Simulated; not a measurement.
# AlN (P6_3mc): Mg_Al-H, q = 0, part 2 of 2

Wanted: the geometry of Mg_Al-H at charge 0 in AlN (P6_3mc), and the states that it brings. We take a cell of 96 host atoms with 1 Mg put on a site of the host and 1 H added.

Plane-wave PAW DFT, LDA; relaxation and single points of a defect supercell.

So far. Step 2 (Geometry, LDA): Neighbours of the added atoms: H97: N82 1.05, Al76 1.99, Al30 1.99 Å.

## Step 3: Single point

Level of this step: plane-wave PAW DFT, LDA; single point of a neutral defect supercell on the structure relaxed with LDA.

This run also reports how far each state near the gap is spread.

Contents of q0.point/input.yaml:

```yaml
crystal:
  checkpoint: "../q0.relax_smeared.run"
  host: checkpoint
basis:
  ecutwfc: 420
  xc_grid: 2
hamiltonian:
  xc: lda
kpoints:
  mp_grid: { grid: [1, 1, 1] }
scf:
  occupations: { method: fermi_dirac, width: 0.01 }
  max_iter: 100
output:
  forces: true
  eigenvalues: true
  charged_corrections:
    epsilon: [4.45, 4.45, 4.68]
    static_epsilon: [7.99, 7.99, 9.48]
    defect_position: [0.666667, 0.666667, 0.500008]
  eigenstates: { localisation: true }
  populations: true
  band_densities: [{ bands: [v1, v1] }, { bands: [c1, c1] }]
  write_density: true
  write_potential: true
  volumetric_format: npy
  elf: true
checkpoint:
  write: "../q0.point.run"
  compress: false
  write_wavefunctions: false
  write_every: 100000
```

On the command line:

```sh
dft run input.yaml --threads 4 --pin off --max-ram 9420MiB --backend cpu --events-out ev --progress --plain --runs-dir out
```

Numbers of over 12 decimals in the logs are rounded to 6 here.

What it wrote:

```text
[...]
crystal.checkpoint: the structure is that of <dir>, a `relax` run, at its step 7: its result, under lda at a charge of 0 e; 97 atoms read, 0 with a starting moment; no density is read with it (checkpoint.read); crystal.structure_sha256 for this input is
[...]
Crystal: 97 atoms, lattice volume = 980.244 Å³
Basis set: ecut = 420 eV, 19239 PW (Γ), exchange–correlation on 144×144×144 points (8 copies of the dense FFT grid, shifted against one another)
Bands: 293, of which v1, the nominal top of the filled ones, is band 196 counted from 1 (195 counted from 0)
Symmetry: 1 space group operations
[...]
k-points: 1
[...]
SCF iter   1: F=—  HF=-44115.109427 eV  |F-HF|=—  |Δ(HF+E_count)|=         —  Δρ=9.17e-3  dr2=9.16e-1  ethr=1.77e-3  ⟨swp⟩=6.0  Hψ=1335  notcnv=0  defer=42
[...]
SCF iter   8: F=-44114.802895 eV  HF=-44114.802895 eV  |F-HF|=3.51e-9  |Δ(HF+E_count)|=   1.10e-7  Δρ=1.09e-6  dr2=1.21e-8  ethr=2.55e-11  ⟨swp⟩=26.0  Hψ=2543  notcnv=0
SCF 1 converged in 8 iterations: F = -44114.802895 eV  dr2 = 1.21e-8
[...]
SCF converged after 8 iterations
Free energy (F): -44114.802895 eV
[...]
Internal energy: -44114.802895 eV  (E = F + TS)
E sigma→0 (E₀):  -44114.802895 eV
Fermi energy:    9.365287 eV
[...]
--- Forces (eV/Å), atoms counted from 1 ---
  atom   1  Al     0.00015695     0.00030036     0.00002447
  atom   2  Al    -0.00004685     0.00023882     0.00006776
  [... 71 atoms left out ...]
  atom  74  Al     0.00021625    -0.00002610    -0.00009856
  atom  75  Al     0.00018263    -0.00000130     0.00026712
  [... 1 atom left out ...]
  atom  77  Mg    -0.00617240    -0.00331869    -0.00419058
  [... 2 atoms left out ...]
  atom  80  N      0.00047458     0.00047124    -0.00082041
  [... 1 atom left out ...]
  atom  82  N      0.00185627     0.00141429     0.00074837
  atom  83  N      0.00033037     0.00045235     0.00015834
  atom  84  N      0.00025463     0.00006095     0.00008359
  [... 1 atom left out ...]
  atom  86  Al    -0.00051735    -0.00019051    -0.00089326
  atom  87  Al    -0.00046868    -0.00038666    -0.00090165
  [... 4 atoms left out ...]
  atom  92  N      0.00038673     0.00034455     0.00106140
  [... 5 atoms left out ...]
  max |Σ_I F_I| component: 1.90e-5 eV/Å
--- Band table (eV) ---
[...]
--- Löwdin populations: 97 sites ---
  site symbol       q [e]
     0     Al      1.9183
     1     Al      1.9185
  [... 71 atoms left out ...]
    73     Al      1.9481
    74     Al      1.9481
  [... 1 atom left out ...]
    76     Mg      8.3765
  [... 2 atoms left out ...]
    79      N      6.0218
  [... 1 atom left out ...]
    81      N      5.9970
    82      N      6.1561
    83      N      6.1561
  [... 1 atom left out ...]
    85     Al      1.9464
    86     Al      1.9464
  [... 4 atoms left out ...]
    91      N      6.1443
  [... 5 atoms left out ...]
  spilling = 0.008074 (of n_electrons = 392.000000)
--- Band densities, each state counted as filled ---
  window                                       electrons  max residual (eV)  cut levels
  bands: [v1, v1]                               2.000000             1.7e-9           0
  bands: [c1, c1]                               2.000000             8.5e-5           0
```

It took 14 s on 4 threads of Arm Neoverse V1, shared host; peak memory 1.1 GiB.

States next to the filling edge at the first k-point, on the run's own zero (eigenstates.tsv). The participation number counts the atoms that a state is spread over, of 97; bands count from 0.

```csv
spin,band,energy (eV),occupation,participation,largest share on,share
both,190,6.613,2.00,39.3,N83,0.06
both,191,6.810,2.00,38.7,N83,0.07
both,192,6.854,2.00,20.6,N92,0.18
both,193,6.913,2.00,49.5,N92,0.06
both,194,7.040,2.00,13.1,N83,0.18
both,195,7.208,2.00,30.9,N92,0.12
both,196,11.522,0.00,93.7,H97,0.02
both,197,11.983,0.00,72.4,H97,0.06
both,198,12.064,0.00,88.7,Al30,0.02
both,199,12.304,0.00,78.0,H97,0.04
both,200,12.378,0.00,87.9,Al30,0.02
```

Under LDA at the zone centre alone, the highest filled state is spread over 31 of 97 atoms, and the lowest empty one, 4.31 eV above it, is spread over 94 of 97 atoms.

Löwdin populations of the atoms near the centre, and their excess over far atoms of the same element, which can also hold differences between inequivalent host sites (the log counts sites from 0):

```csv
atom,distance from the centre (Å),electrons,excess
Mg77,0.04,8.377,-
N83,1.99,6.156,0.141
N92,1.99,6.144,0.129
N84,1.99,6.156,0.141
N82,2.15,5.997,-0.018
Al86,3.04,1.946,0.025
Al87,3.04,1.946,0.025
N80,3.06,6.022,0.006
```

Smooth density of the highest filled band in the ac plane at fractional y = 0.667, through the centre, with atoms of Al and N and Mg and H within 0.45 Å of it.

Ten steps, logarithmic in the rise over the least value, from '0' (0.00 Å⁻³) to '9' (0.29 Å⁻³), each cell a mean:
```
641000000000146620000000000025
630000000000014752000000000014
642000000000025642000000000025
331000000000013320122100000013
110001000000001102455420000001
000133200000000013688631000000
000145200000000002589510000000
000034200000000001489731000000
000134310000000013588741000000
000022100000000012456421000000
110000000000000001222200000001
431000000000122100000000000013
631000000000134200023011000014
520000000000013200000000000014
531000000000024310000000000025
321000000000012200000000000013
100000000000000000011000000001
000022100000000000123100000000
000023100000000000134200000000
000023100000000000034200000000
000023200000000000134310000000
000011100000000000022100000000
110000000000122210000000000001
431000000000235520000000000024
```
Columns run along a (10.7 Å), rows up along c (9.9 Å). Atoms in or near the plane, at fractional coordinates: Al at (0.00, 0.25), Al at (0.16, 0.50), N at (0.17, 0.19), N at (0.00, 0.44), Al at (0.00, 0.75), Al at (0.17, 0.00), N at (0.17, 0.69), N at (0.00, 0.94), Al at (0.50, 0.24), Mg at (0.66, 0.50), N at (0.67, 0.19), N at (0.48, 0.43), Al at (0.50, 0.75), Al at (0.67, 0.00) and more.

Smooth density of the lowest empty band in the ac plane at fractional y = 0.667, through the centre, with atoms of Al and N and Mg and H within 0.45 Å of it.

Ten steps, logarithmic in the rise over the least value, from '0' (0.02 × 1e-2 Å⁻³) to '9' (4.16 × 1e-2 Å⁻³), each cell a mean:
```
873012223332057862012223332047
873023333332058873123333333047
541133334444215640134444444214
000123345555531000123345555431
111000245666553110000245555542
110145224555542110244124555542
210478622444442211587513444431
320478731333344431588621333323
431156411233344543256401333233
333201002333334554300012333323
013321123332112455420023333210
420111123331033134433123333114
863012233442488512333112332047
873034445565599741332222332047
641234556787468731344333443114
001233456787523202333334454420
112101356777641122211134555442
110156435676642111144213454432
220479733555432100578621343332
431379841344333320588630233233
443146511333333431256401333234
344310012333323333211012333333
123431233333210013321233333210
521221233332014421221233333114
```
Columns run along a (10.7 Å), rows up along c (9.9 Å). Atoms in or near the plane, at fractional coordinates: Al at (0.00, 0.25), Al at (0.16, 0.50), N at (0.17, 0.19), N at (0.00, 0.44), Al at (0.00, 0.75), Al at (0.17, 0.00), N at (0.17, 0.69), N at (0.00, 0.94), Al at (0.50, 0.24), Mg at (0.66, 0.50), N at (0.67, 0.19), N at (0.48, 0.43), Al at (0.50, 0.75), Al at (0.67, 0.00) and more.

Valence density in the ac plane at fractional y = 0.667, through the centre, with atoms of Al and N and Mg and H within 0.45 Å of it. It is the smooth field of the valence electrons, not physical close to the nuclei.

Ten steps, logarithmic in the rise over the least value, from '0' (0 e/Å³) to '9' (22 e/Å³), each cell a mean:
```
553100000000245653100000000245
653100000000245653100000000245
542100000000124432100000000134
221000000000012221000000000012
111111100000000011122110000001
001234320000000002344321000000
012455531000000012456531000000
012456531000000012455421000000
001345420000000001244310000000
001122210000000000122100000000
111111100000011000256300000011
332100000000123211599720000123
553100010001345531489610000245
653100000013456531133100000245
542100000013445431000000000134
221000000001223321000000000012
111111100000111111111100000001
001234321000000001233321000000
012455531000000002455531000000
012456531000000012456531000000
001345420000000001345421000000
001122210000000001122210000000
111111100000011111111100000011
332100000000123432100000000123
```
Columns run along a (10.7 Å), rows up along c (9.9 Å). Atoms in or near the plane, at fractional coordinates: Al at (0.00, 0.25), Al at (0.16, 0.50), N at (0.17, 0.19), N at (0.00, 0.44), Al at (0.00, 0.75), Al at (0.17, 0.00), N at (0.17, 0.69), N at (0.00, 0.94), Al at (0.50, 0.24), Mg at (0.66, 0.50), N at (0.67, 0.19), N at (0.48, 0.43), Al at (0.50, 0.75), Al at (0.67, 0.00) and more.

## Step 4: One more run at this charge

The first relaxation is repeated from another random start, with a change in its input.

Contents of q0.try0/input.yaml:

```yaml
crystal:
  lattice:
    - [4.63311296, 2.67492902, 0.0]
    - [-4.63311296, 2.67492902, 0.0]
    - [0.0, 0.0, 4.94343938]
  atoms:
    - { symbol: Al, position: [0.0, 0.33333333, 0.50002017] }
    - { symbol: Al, position: [0.33333333, 0.0, 0.50002017] }
    - { symbol: Al, position: [0.66666667, 0.66666667, 0.50002017] }
    - { symbol: Al, position: [0.0, 0.66666667, 1.00001607] }
    - { symbol: Al, position: [0.33333333, 0.33333333, 1.00001607] }
    - { symbol: Al, position: [0.66666667, 0.0, 1.00001607] }
    - { symbol: "N", position: [0.0, 0.66666667, 0.38197223] }
    - { symbol: "N", position: [0.33333333, 0.33333333, 0.38197223] }
    - { symbol: "N", position: [0.66666667, 0.0, 0.38197223] }
    - { symbol: "N", position: [0.0, 0.33333333, 0.88197153] }
    - { symbol: "N", position: [0.33333333, 0.0, 0.88197153] }
    - { symbol: "N", position: [0.66666667, 0.66666667, 0.88197153] }
  supercell: [2, 2, 2]
  defects:
    - { substitution: { at: 76, symbol: Mg } }
    - { interstitial: { symbol: H, position: [0.409243, 0.666666, 0.407372] } }
basis:
  ecutwfc: 420
  xc_grid: 2
hamiltonian:
  xc: lda
kpoints:
  mp_grid: { grid: [1, 1, 1] }
scf:
  occupations: { method: fermi_dirac, width: 0.01 }
  max_iter: 100
output:
  forces: true
  charged_corrections:
    epsilon: [4.45, 4.45, 4.68]
    static_epsilon: [7.99, 7.99, 9.48]
    defect_position: [0.666667, 0.666667, 0.500008]
relax:
  f_tol: 0.01
  max_steps: 40
  random_displacement: { amplitude: 0.05, seed: 7088 }
magnetization:
  spin_polarized: true
  initial_magnetization: 2
  spin_locking: { lock_magnetization: hard }
```

What it wrote:

```text
[...]
Crystal: 97 atoms, lattice volume = 980.244 Å³
Basis set: ecut = 420 eV, 19239 PW (Γ), exchange–correlation on 144×144×144 points (8 copies of the dense FFT grid, shifted against one another)
Bands: 294, of which v1, the nominal top of the filled ones, is band 196 counted from 1 (195 counted from 0)
Symmetry: 1 space group operations
k-points: 1
[...]
Starting moments: Σ|m| = 2 μB on 97 of 97 sites
[...]
SCF iter   1: F=—  HF=-44180.480815 eV  |F-HF|=—  |Δ(HF+E_count)|=         —  Δρ=6.91e-2 (↑6.91e-2 ↓6.82e-2)  dr2=2.26e2  dr2_m=2.73e-2  M=2.000 μB ∫|m|=2.000 μB  β_m=0.30  ethr=3.10e-3  ⟨swp⟩=6.0  Hψ=2604  notcnv=0  defer=65
[...]
spin=Collinear: Resta preconditioning applied to the charge; magnetization (m = ρ↑ − ρ↓) channel mixes plain (no charge-response kernel on spin).
SCF iter   2: F=—  HF=-44124.874128 eV  |F-HF|=—  |Δ(HF+E_count)|=    5.56e1  Δρ=3.29e-2 (↑3.29e-2 ↓3.26e-2)  dr2=5.33e1  dr2_m=1.31e-2  M=2.000 μB ∫|m|=2.002 μB  β_m=0.43  ethr=3.10e-3  ⟨swp⟩=3.0  Hψ=1093  notcnv=0  defer=178
[...]
SCF iter  12: F=-44106.803355 eV  HF=-44106.803355 eV  |F-HF|=4.05e-8  |Δ(HF+E_count)|=   1.78e-7  Δρ=1.78e-6 (↑1.42e-6 ↓1.78e-6)  dr2=8.13e-8  dr2_m=2.31e-9  M=2.000 μB ∫|m|=2.024 μB  ethr=5.37e-10  ⟨swp⟩=3.0  Hψ=1136  notcnv=0
SCF 1 converged in 12 iterations: F = -44106.803355 eV  dr2 = 8.13e-8
[...]
relax step   1: F+E_penalty+E_count = -44106.80335512 eV  Δ(F+E_penalty+E_count) = +0.000e0 eV  max|allowed force component| = 2.851e0 eV/Å  Δτ_max = 0.0000 Å  (12 SCF iters, dr2 threshold 2.50e-6 eV, accepted)
[...]
relax step   2: F+E_penalty+E_count = -44109.29688090 eV  Δ(F+E_penalty+E_count) = -2.494e0 eV  max|allowed force component| = 1.642e0 eV/Å  Δτ_max = 0.1217 Å  (8 SCF iters, dr2 threshold 1.00e-4 eV, accepted)
[...]
relax step   5: F+E_penalty+E_count = -44110.50147216 eV  Δ(F+E_penalty+E_count) = -1.083e-2 eV  max|allowed force component| = 9.651e-2 eV/Å  Δτ_max = 0.0399 Å  (6 SCF iters, dr2 threshold 1.27e-5 eV, accepted)
[...]
relax step   7: F+E_penalty+E_count = -44110.50322221 eV  Δ(F+E_penalty+E_count) = -6.498e-5 eV  max|allowed force component| = 2.508e-3 eV/Å  Δτ_max = 0.0036 Å  (7 SCF iters, accepted)
NSCF: frozen V_eff on 1 k-points
[...]
SCF converged after 7 iterations
Stability checked in part: among states of this total moment the steps that led to this state did not find it unstable. No probe was made; neither looks for a lower state of another moment (fixed_total_moment; see scf.lower_state_search)
Magnetization: 2.0000 μB (197.0000 up, 195.0000 down)
Absolute magnetization: 2.0181 μB (∫|ρ↑−ρ↓|, with the PAW one-centre terms)
[...]
Per-site moments (μB) at R_I (Å): [(0.00132412, 0.773003), (0.00126316, 0.772649), (0.00173503, 0.771449), [... 94 left out ...]
Free energy (F): -44110.503222 eV
[...]
Internal energy: -44110.503210 eV  (E = F + TS)
E sigma→0 (E₀):  -44110.503216 eV
Entropy (-TS):   -0.000012 eV (-0.000 meV/atom)
Fermi energy:    9.341117 (↑ 11.714846, ↓ 7.102607) eV
[...]
--- Forces (eV/Å), atoms counted from 1 ---
  atom   1  Al    -0.00003725    -0.00029506    -0.00009711
  atom   2  Al    -0.00007235    -0.00036549     0.00013121
  [... 70 atoms left out ...]
  atom  73  Al     0.00088549     0.00052065    -0.00091721
  atom  74  Al     0.00050590    -0.00012435     0.00108796
  atom  75  Al     0.00022106     0.00032948     0.00073017
  [... 1 atom left out ...]
  atom  77  Mg     0.00015524     0.00005689    -0.00089622
  [... 4 atoms left out ...]
  atom  82  N      0.00044144     0.00035830     0.00016776
  atom  83  N      0.00073311    -0.00094933    -0.00010126
  atom  84  N     -0.00086396     0.00089530     0.00017041
  atom  85  Al     0.00009511     0.00013101     0.00118192
  [... 6 atoms left out ...]
  atom  92  N     -0.00066321    -0.00019961    -0.00064887
  [... 4 atoms left out ...]
  atom  97  H     -0.00110534    -0.00110533    -0.00250759
  max |Σ_I F_I| component: 2.11e-6 eV/Å
--- Band table (eV) ---
[...]
--- Relaxed structure (7 steps of the walk, 7 accepted, 0 SCFs on fresh bases) ---
  F+E_penalty+E_count = -44110.50322221 eV   max|allowed force component| = 2.508e-3 eV/Å
  atoms:
    - { symbol: Al, position: [0.000270, 0.166693, 0.250553] }
    - { symbol: Al, position: [0.166979, -0.000149, 0.250382] }
    [... 70 atoms left out ...]
    - { symbol: Al, position: [0.501547, 0.666462, 0.235622] }
    - { symbol: Al, position: [0.666977, 0.498004, 0.250243] }
    - { symbol: Al, position: [0.835438, 0.834922, 0.250244] }
    [... 1 atom left out ...]
    - { symbol: Mg, position: [0.662792, 0.666464, 0.495953] }
    [... 4 atoms left out ...]
    - { symbol: N, position: [0.475791, 0.666467, 0.431313] }
    - { symbol: N, position: [0.665163, 0.489278, 0.438281] }
    - { symbol: N, position: [0.842350, 0.843647, 0.438279] }
    - { symbol: Al, position: [0.499094, 0.666460, 0.754058] }
    [... 6 atoms left out ...]
    - { symbol: N, position: [0.664903, 0.666461, 0.703247] }
    [... 4 atoms left out ...]
    - { symbol: H, position: [0.382177, 0.666491, 0.397887] }
```

The job ended after 1.8 min (4 threads; peak memory 1.7 GiB).

The change under test: higher spin. Keys that steer the run, such as step limits, occupations and the start, can differ too, as the input shows.

Step by step:

```csv
step,energy less that of the first step (eV),largest force component (eV/Å)
1,0.0000,2.8511
2,-2.4935,1.6420
3,-3.6315,1.7959
4,-3.6873,0.4500
5,-3.6981,0.0965
6,-3.6998,0.0256
7,-3.6999,0.0025
```

The atoms that moved most (Å, from the sites as typed, ahead of the random displacement, the mean shift of all atoms taken out):

```csv
atom,dx,dy,dz,length
H97,-0.248,-0.143,-0.097,0.302
N82,-0.221,-0.128,-0.099,0.274
Al73,0.017,0.010,-0.145,0.147
Al76,-0.072,0.086,0.063,0.128
Al30,0.039,-0.105,0.063,0.128
N92,-0.013,-0.008,0.118,0.119
N84,-0.011,0.106,-0.030,0.111
N83,0.087,-0.063,-0.030,0.111
```

With the change (higher spin) the relaxation ends 4.300 eV above the first.

From the caveats of place-levels on the LDA run of this state at the zone centre alone, each cut to its opening words:

- charge 0: its only k-point is the zone centre, where a defect's energies can be off by tenths of an eV or more
- charge 0: its displacements don't fall off away from the defect: farther atoms stand 0.011 Å off the host's places

The relaxation ends 38 meV an atom lower than the displaced start, with a largest force component of 0.0025 eV/Å.

## Step 5: Outcome

| Quantity | Value |
| --- | --- |
| charge | 0 |
| total moment | none, the run has no spin polarisation |
| energy gained in the first finished relaxation of this state as set up | 3.92 eV, from the start as set up |
| largest displacement from the places given at the start | 0.29 Å |
| atoms nearest to the centre | Mg 0.04, N 1.99, N 1.99, N 1.99, N 2.15, Al 3.04, Al 3.04, N 3.06, Al 3.06, Al 3.07, Al 3.08, Al 3.08, Al 3.08 Å |
| highest filled state at the first k-point | spread over 31 of 97 atoms |
| lowest empty state at the first k-point | 4.31 eV above it, spread over 94 of 97 atoms |

At charge 0 the cell relaxes by 3.92 eV from its start (a figure that depends in part on that start) in its first finished relaxation; after the last one (LDA) atoms stand up to 0.29 Å from the places given at the start; at the first k-point the highest filled state is spread over 31 of 97 atoms and the lowest empty one lies 4.31 eV above it. place-levels (LDA) holds charge 0 at 0 μB. The energy fell by 3.916 eV from the randomly displaced start; against the sites as typed, H97 ends farthest off, by 0.29 Å, once the mean shift is taken out. With the change (higher spin) the relaxation ends 4.300 eV above the first. Limits: sampling at the zone centre alone can move energies of charged and open-shell states by tenths of an eV or more in cells of this size; LDA makes the gap too small and tends to spread out bound carriers.

[Logs are printed without paths, hosts, clocks, repeated set-up lines and the standing remarks that a program may print on its own settings, such as how far it seeks lower states.]

[Hosts, paths, dates, database ids (printed as entryN), source tags and the programs' standing remarks are cut or masked in the printed files.]

[A defect's name tells the site on which it was built; relaxed atoms can leave that site.]

[For some hosts the program warned that the k-mesh of the response run may be too coarse for force constants and the static dielectric constant; such warnings are not shown here.]
